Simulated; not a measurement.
# Free carriers and the phonons of HfS2 (P-3m1)

Aim: how far do free carriers move the optical modes of HfS2 (P-3m1)?

Main program and level: unnamed code; DFT PBE+D3(BJ), scalar-relativistic, plane waves, PAW; PAW set soft_1.

**1. Set-up**

It takes space group P-3m1 (No. 164, trigonal). Conventional cell: a = 3.640 Å, b = 3.640 Å, c = 6.056 Å, α = 90.00°, β = 90.00°, γ = 120.00°. Nearest to S lie 3 Hf at 2.54 Å. Hf has 6 S at 2.54 Å nearest. Farther neighbours and most contacts between anions are not listed.

**2. Bringing the structure to rest**

The cell and atoms are relaxed, since residual forces and stress would shift the frequencies.

input.yaml

```yaml
crystal:
  lattice:
    - [3.63966418, 0.0, 0.0]
    - [-1.81983209, 3.1520416411, 0.0]
    - [0.0, 0.0, 6.05556247]
  atoms:
    - { symbol: S, position: [0.66666667, 0.33333333, 0.76395205] }
    - { symbol: S, position: [0.33333333, 0.66666667, 0.23604795] }
    - { symbol: Hf, position: [0.0, 0.0, 0.0] }
kpoints:
  mp_grid: { grid: [9, 9, 6] }
hamiltonian:
  xc: pbe
  dispersion: d3bj
  pseudopotentials: { kind: paw, paw: { folder: soft_1 } }
scf:
  occupations: { method: gaussian, width: 0.02 }
output:
  forces: true
  stress: true
  eigenvalues: true
  write_density: true
  write_potential: true
  elf: true
  volumetric_format: npy
relax:
  adjacent_minimum: "off"
  f_tol: 0.005
  max_steps: 80
  cell: { stress_tol: 0.05 }
```

Launch:

```
> dft run input.yaml --threads 4 --pin off --max-ram 16384MiB --backend cpu --events-out ev --progress --plain --runs-dir out
```

Numbers of over 12 decimals in the logs are rounded to 6 here.

The log of the run:

```text
Engine: dft, aarch64-unknown-linux-gnu
Pseudopotentials: kind: paw
Pseudopotential: S, paw, valence charge 6, recommended cutoff 420 eV (normal), soft_1/S.paw
Pseudopotential: Hf, paw, valence charge 26, recommended cutoff 420 eV (normal), soft_1/Hf.paw
Functional definition: PBE
  parameter kappa = 0.804
  parameter beta = 0.066725
  exchange = pbe_x(kappa = kappa, mu = beta*pi^2/3)
  correlation = pbe_c(beta = beta)
Crystal: 3 atoms, lattice volume = 69.472 Å³
Basis set: ecut = 420 eV, 1317 PW (Γ), exchange–correlation on 50×50×90 points (8 copies of the dense FFT grid, shifted against one another)
Bands: 23, of which v1, the nominal top of the filled ones, is band 19 counted from 1 (18 counted from 0)
Symmetry: 12 space group operations
Space group: P-3m1 (ITA 164), of the structure as read, at distance tolerance 4.1e-5 Å
k-points: 62 of 486
Non-local potential: S, projectors of the file, l = 0: 2, l = 1: 2, l = 2: 1
Non-local potential: Hf, projectors of the file, l = 0: 3, l = 1: 2, l = 2: 2, l = 3: 3
PAW form: soft (Blöchl's): semilocal exchange-correlation on the pseudo side does not see the compensation charge
PAW one-centre angular grid: S, 110 points (default); XC on 64 Gauss nodes
PAW one-centre angular grid: Hf, 590 points (default); XC on 64 Gauss nodes
Initial density: superposition of atomic densities (chi_scale 0.1, normalization cell, long waves kept (reshape's long-wave potential 0.09 eV rms))
Initial wavefunctions: pseudopotential atomic-orbital guess
Functional: x = pbe(κ = 0.804, μ = 0.219515), c = pbe(β = 0.066725)
SCF iter   1: F=—  HF=-17533.436944 eV  |F-HF|=—  |Δ(HF+E_count)|=         —  Δρ=5.77e-2  dr2=6.59e0  ethr=3.10e-3  ⟨swp⟩=6.3  Hψ=6768  notcnv=0
preconditioner: auto → Resta (q_TF=auto, 2.467 Å⁻¹)  ε∞=4.9  [insulator: Δε(μ)=0.683 eV  Ē_g=12.367 eV  σ=0.020 eV  W_gap=1.00  n_scr=22 (ndim 8)  ℏωp=24.4 eV  f_vac=0.057  D(μ)=0.00/eV (n_scr^D=0)  ε∞_Penn≈4.9]
SCF iter   2: F=—  HF=-17532.162366 eV  |F-HF|=—  |Δ(HF+E_count)|=    1.27e0  Δρ=2.33e-2  dr2=6.24e-1  ethr=3.10e-3  ⟨swp⟩=3.2  Hψ=3437  notcnv=0
SCF iter   3: F=—  HF=-17531.998889 eV  |F-HF|=—  |Δ(HF+E_count)|=   1.63e-1  Δρ=1.14e-2  dr2=1.30e-1  ethr=1.64e-3  ⟨swp⟩=2.0  Hψ=2601  notcnv=0
SCF iter   4: F=—  HF=-17531.974366 eV  |F-HF|=—  |Δ(HF+E_count)|=   2.45e-2  Δρ=5.39e-3  dr2=2.11e-2  ethr=3.41e-4  ⟨swp⟩=2.7  Hψ=2904  notcnv=0
SCF iter   5: F=—  HF=-17531.976035 eV  |F-HF|=—  |Δ(HF+E_count)|=   1.67e-3  Δρ=1.81e-3  dr2=2.73e-3  ethr=5.56e-5  ⟨swp⟩=2.0  Hψ=2586  notcnv=0
SCF iter   6: F=—  HF=-17531.977729 eV  |F-HF|=—  |Δ(HF+E_count)|=   1.69e-3  Δρ=4.56e-4  dr2=1.97e-4  ethr=7.18e-6  ⟨swp⟩=2.0  Hψ=2603  notcnv=0
SCF iter   7: F=—  HF=-17531.978087 eV  |F-HF|=—  |Δ(HF+E_count)|=   3.58e-4  Δρ=1.19e-4  dr2=1.97e-5  ethr=5.18e-7  ⟨swp⟩=2.0  Hψ=2669  notcnv=0
SCF iter   8: F=—  HF=-17531.978123 eV  |F-HF|=—  |Δ(HF+E_count)|=   3.58e-5  Δρ=2.99e-5  dr2=6.97e-7  ethr=5.18e-8  ⟨swp⟩=2.1  Hψ=2367  notcnv=0
SCF iter   9: F=-17531.978125 eV  HF=-17531.978124 eV  |F-HF|=1.72e-7  |Δ(HF+E_count)|=   1.80e-6  Δρ=8.92e-6  dr2=7.57e-8  ethr=2.63e-10  ⟨swp⟩=13.4  Hψ=12938  notcnv=0
SCF 1 converged in 9 iterations: F = -17531.978125 eV  dr2 = 7.57e-8
  Residual-converged pass: ⟨swp⟩=1.0  Hψ=1674  notcnv=0  max |occ|·‖R‖ = 7.0e-9 eV (tolerance 1.0e-8 eV)  dr2=7.57e-8  dr2_onsite=1.24e-8  max |Δocc| = 0.0e0
  greatest PAW one-centre occupation: 0.999 electrons in one spin orbital (limit 2), on the Hf atom at site 2 (counted from 0), in its partial waves of l = 0
relax step   1: F+E_penalty+E_count = -17531.97812464 eV  Δ(F+E_penalty+E_count) = +0.000e0 eV  max|allowed force component| = 2.308e-1 eV/Å  Δτ_max = 0.0000 Å  P = -0.506 GPa  Ω = 69.472 Å³  (9 SCF iters, dr2 threshold 1.00e-7 eV, accepted)
Crystal: 3 atoms, lattice volume = 63.666 Å³
Basis set: ecut = 420 eV, 1237 PW (Γ), exchange–correlation on 50×50×90 points (8 copies of the dense FFT grid, shifted against one another)
Initial density: handed on by an earlier stage of this run
Initial wavefunctions: those handed on with the density
iter 1 solved again at ethr=5.22e-4 eV; its pass at ethr=3.10e-3 eV (dr2=1.98e-1 eV) is discarded
SCF iter   1: F=—  HF=-17532.015046 eV  |F-HF|=—  |Δ(HF+E_count)|=         —  Δρ=9.49e-3  dr2=2.04e-1  ethr=5.22e-4  ⟨swp⟩=1.1  Hψ=8814  notcnv=0
preconditioner: auto → Resta (q_TF=auto, 2.503 Å⁻¹)  ε∞=5.7  [insulator: Δε(μ)=0.576 eV  Ē_g=11.785 eV  σ=0.020 eV  W_gap=1.00  n_scr=22 (ndim 8)  ℏωp=25.5 eV  f_vac=0.026  D(μ)=0.00/eV (n_scr^D=0)  ε∞_Penn≈5.7]
SCF iter   2: F=—  HF=-17531.976031 eV  |F-HF|=—  |Δ(HF+E_count)|=   3.90e-2  Δρ=4.32e-3  dr2=2.34e-2  ethr=5.22e-4  ⟨swp⟩=2.7  Hψ=2080  notcnv=0
SCF iter   3: F=—  HF=-17531.970791 eV  |F-HF|=—  |Δ(HF+E_count)|=   5.24e-3  Δρ=1.75e-3  dr2=4.18e-3  ethr=6.17e-5  ⟨swp⟩=2.1  Hψ=2569  notcnv=0
SCF iter   4: F=—  HF=-17531.970130 eV  |F-HF|=—  |Δ(HF+E_count)|=   6.60e-4  Δρ=1.06e-3  dr2=8.77e-4  ethr=1.10e-5  ⟨swp⟩=2.0  Hψ=2829  notcnv=0
SCF iter   5: F=—  HF=-17531.969998 eV  |F-HF|=—  |Δ(HF+E_count)|=   1.32e-4  Δρ=4.17e-4  dr2=1.28e-4  ethr=2.31e-6  ⟨swp⟩=2.0  Hψ=2341  notcnv=0
SCF iter   6: F=—  HF=-17531.970097 eV  |F-HF|=—  |Δ(HF+E_count)|=   9.92e-5  Δρ=1.09e-4  dr2=7.27e-6  ethr=3.37e-7  ⟨swp⟩=2.0  Hψ=2194  notcnv=0
SCF iter   7: F=—  HF=-17531.970108 eV  |F-HF|=—  |Δ(HF+E_count)|=   1.08e-5  Δρ=1.84e-5  dr2=3.11e-7  ethr=1.91e-8  ⟨swp⟩=2.0  Hψ=2534  notcnv=0
SCF iter   8: F=-17531.970109 eV  HF=-17531.970109 eV  |F-HF|=4.32e-8  |Δ(HF+E_count)|=   5.69e-7  Δρ=5.88e-6  dr2=3.31e-8  ethr=7.89e-10  ⟨swp⟩=12.4  Hψ=12774  notcnv=0
SCF 2 converged in 8 iterations: F = -17531.970109 eV  dr2 = 3.31e-8
relax step   2: F+E_penalty+E_count = -17531.97010885 eV  Δ(F+E_penalty+E_count) = +8.016e-3 eV  max|allowed force component| = 4.973e-1 eV/Å  Δτ_max = 0.1477 Å  P = -0.525 GPa  Ω = 63.666 Å³  energy of the carried Pulay correction = +1.219e-3 eV  (8 SCF iters, dr2 threshold 3.00e-7 eV, rejected (line search))
Crystal: 3 atoms, lattice volume = 67.248 Å³
Basis set: ecut = 420 eV, 1303 PW (Γ), exchange–correlation on 50×50×90 points (8 copies of the dense FFT grid, shifted against one another)
iter 1 solved again at ethr=1.98e-4 eV; its pass at ethr=3.10e-3 eV (dr2=7.51e-2 eV) is discarded
SCF iter   1: F=—  HF=-17532.017685 eV  |F-HF|=—  |Δ(HF+E_count)|=         —  Δρ=5.83e-3  dr2=7.95e-2  ethr=1.98e-4  ⟨swp⟩=1.6  Hψ=8899  notcnv=0
preconditioner: auto → Resta (q_TF=auto, 2.481 Å⁻¹)  ε∞=5.5  [insulator: Δε(μ)=1.135 eV  Ē_g=11.723 eV  σ=0.020 eV  W_gap=1.00  n_scr=22 (ndim 8)  ℏωp=24.8 eV  f_vac=0.090  D(μ)=0.00/eV (n_scr^D=0)  ε∞_Penn≈5.5]
[...]
SCF iter   8: F=—  HF=-17531.999018 eV  |F-HF|=—  |Δ(HF+E_count)|=   3.24e-7  Δρ=3.83e-6  dr2=1.53e-8  ethr=3.68e-10  ⟨swp⟩=2.3  Hψ=2553  notcnv=0
SCF iter   9: F=—  HF=-17531.999018 eV  |F-HF|=—  |Δ(HF+E_count)|=   3.74e-8  Δρ=1.14e-6  dr2=1.42e-9  ethr=4.02e-11  ⟨swp⟩=2.0  Hψ=2511  notcnv=0
SCF iter  10: F=—  HF=-17531.999018 eV  |F-HF|=—  |Δ(HF+E_count)|=   3.82e-9  Δρ=3.05e-7  dr2=9.35e-11  ethr=3.73e-12  ⟨swp⟩=2.4  Hψ=2478  notcnv=0
SCF iter  11: F=-17531.999018 eV  HF=-17531.999018 eV  |F-HF|=0.00e0  |Δ(HF+E_count)|=  2.11e-10  Δρ=5.58e-8  dr2=3.32e-12  ethr=1.00e-12  ⟨swp⟩=7.5  Hψ=7791  notcnv=0
the search or the solves at the SCF's close seem to have found levels that the self-consistency loop had missed (the run counts 1). By its estimate they hold under 1e-12 electrons; where the run keeps them, the occupations were computed again with them
SCF 3 converged in 11 iterations: F = -17531.999018 eV  dr2 = 3.32e-12
relax step   3: F+E_penalty+E_count = -17531.99901769 eV  Δ(F+E_penalty+E_count) = -2.089e-2 eV  max|allowed force component| = 3.848e-2 eV/Å  Δτ_max = 0.0520 Å  P = -0.484 GPa  Ω = 67.248 Å³  energy of the carried Pulay correction = +4.548e-4 eV  (11 SCF iters, accepted)
[...]
relax step   4: F+E_penalty+E_count = -17532.00677738 eV  Δ(F+E_penalty+E_count) = -7.760e-3 eV  max|allowed force component| = 2.301e-2 eV/Å  Δτ_max = 0.0441 Å  P = -0.040 GPa  Ω = 65.146 Å³  energy of the carried Pulay correction = +8.986e-4 eV  (7 SCF iters, dr2 threshold 3.00e-7 eV, accepted)
[...]
relax step   5: F+E_penalty+E_count = -17532.00715064 eV  Δ(F+E_penalty+E_count) = -3.733e-4 eV  max|allowed force component| = 4.461e-3 eV/Å  Δτ_max = 0.0017 Å  P = -0.080 GPa  Ω = 65.076 Å³  energy of the carried Pulay correction = +9.135e-4 eV  (5 SCF iters, dr2 threshold 2.98e-7 eV, accepted)
[...]
relax step   6: F+E_penalty+E_count = -17532.00714511 eV  Δ(F+E_penalty+E_count) = +5.525e-6 eV  max|allowed force component| = 2.363e-2 eV/Å  Δτ_max = 0.0001 Å  P = +0.159 GPa  Ω = 64.927 Å³  energy of the carried Pulay correction = +9.456e-4 eV  (6 SCF iters, dr2 threshold 1.94e-8 eV, rejected (line search))
[...]
relax step   7: F+E_penalty+E_count = -17532.00718245 eV  Δ(F+E_penalty+E_count) = -3.181e-5 eV  max|allowed force component| = 4.880e-4 eV/Å  Δτ_max = 0.0007 Å  P = -0.010 GPa  Ω = 65.006 Å³  energy of the carried Pulay correction = +9.285e-4 eV  (8 SCF iters, accepted)
Basis set: ecut = 420 eV, 1243 PW (Γ), exchange–correlation on 50×50×80 points (8 copies of the dense FFT grid, shifted against one another)
Initial wavefunctions: pseudopotential atomic-orbital guess (no wavefunctions were taken with the density)
iter 1 solved again at ethr=1.01e-6 eV; its pass at ethr=3.10e-3 eV (dr2=3.83e-4 eV) is discarded
SCF iter   1: F=—  HF=-17532.006424 eV  |F-HF|=—  |Δ(HF+E_count)|=         —  Δρ=5.43e-5  dr2=2.89e-7  ethr=1.01e-6  ⟨swp⟩=3.5  Hψ=10896  notcnv=0
eigensolver tolerance schedule: the retry pair's looser diagonalisation over-reported the residual by 1321.84 of it (diagonalisation noise at 0.75 of the residual, at the tolerance the schedule requests for it); recorded, not acted on — ethr = c·dr2/N_el stays at c = 1.0e-1
preconditioner: auto → Resta (q_TF=auto, 2.495 Å⁻¹)  ε∞=5.6  [insulator: Δε(μ)=0.887 eV  Ē_g=11.758 eV  σ=0.020 eV  W_gap=1.00  n_scr=22 (ndim 8)  ℏωp=25.2 eV  f_vac=0.046  D(μ)=0.00/eV (n_scr^D=0)  ε∞_Penn≈5.6]
SCF iter   2: F=—  HF=-17532.006475 eV  |F-HF|=—  |Δ(HF+E_count)|=   5.08e-5  Δρ=4.37e-5  dr2=6.58e-7  ethr=7.61e-10  ⟨swp⟩=3.2  Hψ=3617  notcnv=0
SCF iter   3: F=—  HF=-17532.006475 eV  |F-HF|=—  |Δ(HF+E_count)|=   1.78e-8  Δρ=2.12e-5  dr2=9.07e-8  ethr=7.61e-10  ⟨swp⟩=2.0  Hψ=2557  notcnv=0
SCF iter   4: F=—  HF=-17532.006475 eV  |F-HF|=—  |Δ(HF+E_count)|=   8.78e-8  Δρ=6.42e-6  dr2=1.22e-8  ethr=2.39e-10  ⟨swp⟩=2.0  Hψ=2268  notcnv=0
SCF iter   5: F=—  HF=-17532.006475 eV  |F-HF|=—  |Δ(HF+E_count)|=   8.82e-9  Δρ=1.22e-6  dr2=3.14e-10  ethr=3.20e-11  ⟨swp⟩=2.0  Hψ=2477  notcnv=0
SCF iter   6: F=—  HF=-17532.006475 eV  |F-HF|=—  |Δ(HF+E_count)|=  6.98e-10  Δρ=3.93e-7  dr2=6.34e-11  ethr=1.00e-12  ⟨swp⟩=2.2  Hψ=2619  notcnv=0
SCF iter   7: F=-17532.006475 eV  HF=-17532.006475 eV  |F-HF|=3.64e-12  |Δ(HF+E_count)|=  2.91e-11  Δρ=1.07e-7  dr2=6.88e-12  ethr=1.00e-12  ⟨swp⟩=7.0  Hψ=7473  notcnv=0
SCF 8 converged in 7 iterations: F = -17532.006475 eV  dr2 = 6.88e-12
relax step   8: F+E_penalty+E_count = -17532.00647466 eV  Δ(F+E_penalty+E_count) = +7.078e-4 eV  max|allowed force component| = 9.797e-4 eV/Å  Δτ_max = 0.0000 Å  P = -0.018 GPa  Ω = 65.006 Å³  stress off target by 2.17e-2 GPa  SCF on the basis re-selected at this cell (its energy is not comparable with the rows above)  (7 SCF iters)
basis re-selected at this cell: Δ(F+E_penalty+E_count) = +7.078e-4 eV, ΔP = -0.008 GPa vs the last step (what re-selecting the basis moved, of the pressure what is left beyond the Pulay correction that the steps carried, after the strain that the cell walked since its last selection, with what the two solves' SCF thresholds leave and, on support functions, any second-order correction that the steps lacked; it is no measure of the basis error at this ecutwfc). The dense FFT grid was sized anew with the basis: this SCF ran on 25×25×40 points, the steps before it on 25×25×45, so part of this shift can come from that change (see relax.cell in the input reference). [rest of the remark cut]
SCF converged after 7 iterations
Free energy (F): -17532.006475 eV
Harris-Foulkes:  -17532.006475 eV  (|F-HF|=3.64e-12)
Internal energy: -17532.006475 eV  (E = F + TS)
E sigma→0 (E₀):  -17532.006475 eV
Fermi energy:    9.491177 eV
--- Per-component energies (eV) ---
  E_band       = -214.016148
  E_kinetic    = 617.047714
  E_local      = -9293.446461  (includes V_loc(G=0)·N_el)
  E_nonlocal   = 130.110112
  E_hartree    = 4415.686706
  E_xc         = -444.268881
  E_vxc        = -420.077335  (∫ρ·V_xc dr)
  E_paw        = -8914.901036  (= ΣΔE_a)
  E_vpaw       = -79.023687  (= ΣTr[D̂ρ^β])
  E_aug_tail   = 0.000080  (compensation charges beyond the density's cutoff)
  E_ewald      = -4041.213094
  E_disp       = -1.021616  (pairwise vdW)
  E_smearing   = -0.000000  (= −TS)
  E_closure    = -0.000000  (closes the sum)
  Σ components = -17532.006475   (vs F -17532.006475, Δ=0.00e0)
--- Forces (eV/Å), atoms counted from 1 ---
  atom   1  S      0.00000000    -0.00000000    -0.00097965
  atom   2  S      0.00000000     0.00000000     0.00097965
  atom   3  Hf     0.00000000     0.00000000     0.00000000
  max |Σ_I F_I| component: 9.25e-18 eV/Å
--- Stress (GPa, compression-positive) ---
       -0.015815      -0.000000      -0.000000
       -0.000000      -0.015815      -0.000000
       -0.000000      -0.000000      -0.021723
  P = ⅓ Tr σ = -0.0178 GPa (-0.178 kbar)
--- Band table (eV; the first three rows and the last of 62) ---
  k-point 0: bands = [... 15 lower, 6.1431, 8.8734, 8.8734, 9.0483, 10.9012, 10.9012, 11.4545, 14.2106]
  k-point 1: bands = [... 15 lower, 6.1564, 8.5455, 8.8278, 8.8278, 10.8873, 10.8873, 11.5921, 14.3353]
  k-point 2: bands = [... 15 lower, 6.1839, 7.5685, 8.7386, 8.7386, 10.8591, 10.8591, 11.7255, 14.6052]
  k-point 61: bands = [... 15 lower, 5.1992, 6.5851, 7.0874, 7.0874, 11.7548, 12.2028, 12.2028, 15.2754]
--- Relaxed structure (7 steps of the walk, 5 accepted, 1 SCFs on fresh bases) ---
  F+E_penalty+E_count = -17532.00647466 eV   max|allowed force component| = 9.797e-4 eV/Å   (the final SCF, on the basis selected at the relaxed cell)
  cell:  # Å, volume = 65.0064 Å³
    - [3.606457, 0, -1.5109182994024108e-17]
    - [-1.803228, 3.123283, 7.554591497012052e-18]
    - [-2.5138198736600665e-17, 0, 5.771175]
  atoms:
    - { symbol: S, position: [0.666667, 0.333333, 0.747681] }
    - { symbol: S, position: [0.333333, 0.666667, 0.252319] }
    - { symbol: Hf, position: [0, 0, 0] }
```

Run time: 16 s. Hardware: 4 threads of Arm Neoverse V1, shared host; peak memory 0.44 GiB; 60 s of CPU time.

Step by step:

```
step  energy less that of the first step (eV)  largest force component (eV/Å)  pressure (GPa)  volume (Å³)
   1                                   0.0000                          0.2308           -0.51        69.47
   2                                   0.0080                          0.4973           -0.52        63.67
   3                                  -0.0209                          0.0385           -0.48        67.25
   4                                  -0.0287                          0.0230           -0.04        65.15
   5                                  -0.0290                          0.0045           -0.08        65.08
   6                                  -0.0290                          0.0236            0.16        64.93
   7                                  -0.0291                          0.0005           -0.01        65.01
  8*                                  -0.0283                          0.0010           -0.02        65.01
```

Relaxation steps marked * repeat the geometry before them on a plane-wave basis chosen anew for their cell, so energy and pressure can jump there. Relaxation steps 2, 6 were tried and not accepted.

Forces are held to the 12 operations that the run works with; a distortion that breaks them can't arise in this run.

```
conventional cell, symmetrised  before  after  change
                         a (Å)   3.640  3.606  -0.9 %
                         b (Å)   3.640  3.606  -0.9 %
                         c (Å)   6.056  5.771  -4.7 %
              volume (Å³/atom)   23.16  21.67  -6.4 %
```

The atoms that moved most (Å, as changes of fractional coordinates times the final cell):

```
atom     dx     dy      dz  length
  S2  0.000  0.000   0.094   0.094
  S1  0.000  0.000  -0.094   0.094
```

Final coordinates:

```xyz
3
Lattice="3.6065 0.0000 0.0000 -1.8032 3.1233 0.0000 0.0000 0.0000 5.7712" Properties=species:S:1:pos:R:3 pbc="T T T"
S     1.8032    1.0411    4.3150
S     0.0000    2.0822    1.4562
Hf    0.0000    0.0000    0.0000
```

Numbers from this step:

```yaml
pressure: -0.01778 GPa
gap_on_the_k_mesh: 0.8865 eV
volume_per_atom: 21.67 Å³
```

ELF in the ac plane at fractional y = 0.333, with atoms of S within 0.2 Å of it. It is the smooth field of the valence electrons, not physical close to the nuclei.

Ten even steps from '0' (0.01) to '9' (0.91), each cell a mean:
```
11111135677642
11001367888864
31002588888886
52114798534798
73125897200699
73125897200599
63015898634899
51014799999998
30002589999987
00000257899863
00000013555310
01221000111000
35654200000001
67876420000013
78887631000024
88998641000035
88988642000135
77877632000135
45555421000123
22222211111111
11221111122111
11211012444311
```
Columns run along a (3.6 Å), rows up along c (5.8 Å). Atoms in or near the plane, at fractional coordinates: S at (0.67, 0.75).

Valence density in the ac plane at fractional y = 0.333, with atoms of S within 0.2 Å of it. It is the smooth field of the valence electrons, not physical close to the nuclei.

Ten even steps from '_' (0.0 e/Å³) to '@' (1.1 e/Å³), each cell a mean:
```
::::--::::..::::::::::::::..
::::::::::::--==++++++==--::
::........::==**%%@@%%##++--
::..__....--**@@@@%%@@@@##==
::..__....--##@@##--++@@%%++
::..____..--##@@**::==@@%%++
..______..::++@@@@##%%@@##==
__________..--**%%@@@@##==::
____________::--++****==::..
______________..::::::....__
____________________________
____________________________
____________________________
..........__________________
..::::::::..________________
::--==--::..______________..
::======--::..____________..
::--====--::..____________..
::--==----....____________..
::--==--::....____________..
::--==--::....____________..
::--==--::..................
```
Columns run along a (3.6 Å), rows up along c (5.8 Å). Atoms in or near the plane, at fractional coordinates: S at (0.67, 0.75).

Electrostatic potential energy in the ac plane at fractional y = 0.333, with atoms of S within 0.2 Å of it. With pseudopotentials it is smooth inside the atoms' cores, unlike the true potential.

Values in eV, 22 rows by 14 columns, each cell a mean:
```
  3  -1  -2  -1   2   5   8   9  10   9  10   9   9   6
  5   2   1   2   4   6   8   7   4   2   3   6   7   7
  7   6   5   5   7   7   6  -1 -11 -17 -15  -5   4   7
  9   9   9   9   9   8   0 -17 -30 -30 -30 -24  -6   5
 10  11  11  11  10   7  -6 -26 -30 -24 -27 -29 -14   3
 11  12  12  12  11   7  -7 -27 -29 -21 -25 -30 -16   3
 12  13  13  13  12   9  -1 -20 -30 -30 -30 -26  -8   6
 13  14  14  14  13  11   6  -5 -19 -24 -22 -11   3  10
 14  14  14  14  14  13  11   7   1  -3  -1   4   9  12
 14  14  14  14  14  14  13  12  10  10  10  11  13  14
 14  14  14  14  14  14  14  14  13  13  13  14  14  14
 14  14  14  14  14  14  14  14  14  14  14  14  14  14
 14  13  13  13  13  14  14  14  14  14  14  14  14  14
 13  12  11  11  12  13  14  14  14  14  14  14  14  14
 11  10   9   9  11  12  13  14  14  14  14  14  14  13
 10   8   7   7   9  11  13  13  14  14  14  14  13  12
  9   7   6   6   8  10  12  13  13  14  14  13  12  11
  8   7   6   6   8  10  11  12  13  13  13  13  12  11
  7   6   5   5   7   9  11  12  12  13  13  12  11  10
  5   3   2   3   4   7   9  11  12  12  12  11  10   8
  3   0  -1   0   2   5   8  10  11  12  12  11   9   7
  2  -2  -4  -2   1   5   8  10  11  11  11  10   9   6
```
Columns run along a (3.6 Å; values clipped at the 3rd and 97th percentile), rows up along c (5.8 Å). Atoms in or near the plane, at fractional coordinates: S at (0.67, 0.75).

In this step the volume went from 23.16 to 21.67 Å³/atom.

(Continued in part 2 of 2.)

[Logs are printed without paths, hosts, clocks, repeated set-up lines and the standing remarks that a program may print on its own settings, such as how far it seeks lower states.]

[Hosts, paths, dates, database ids (printed as entryN), source tags and the programs' standing remarks are cut or masked in the printed files.]
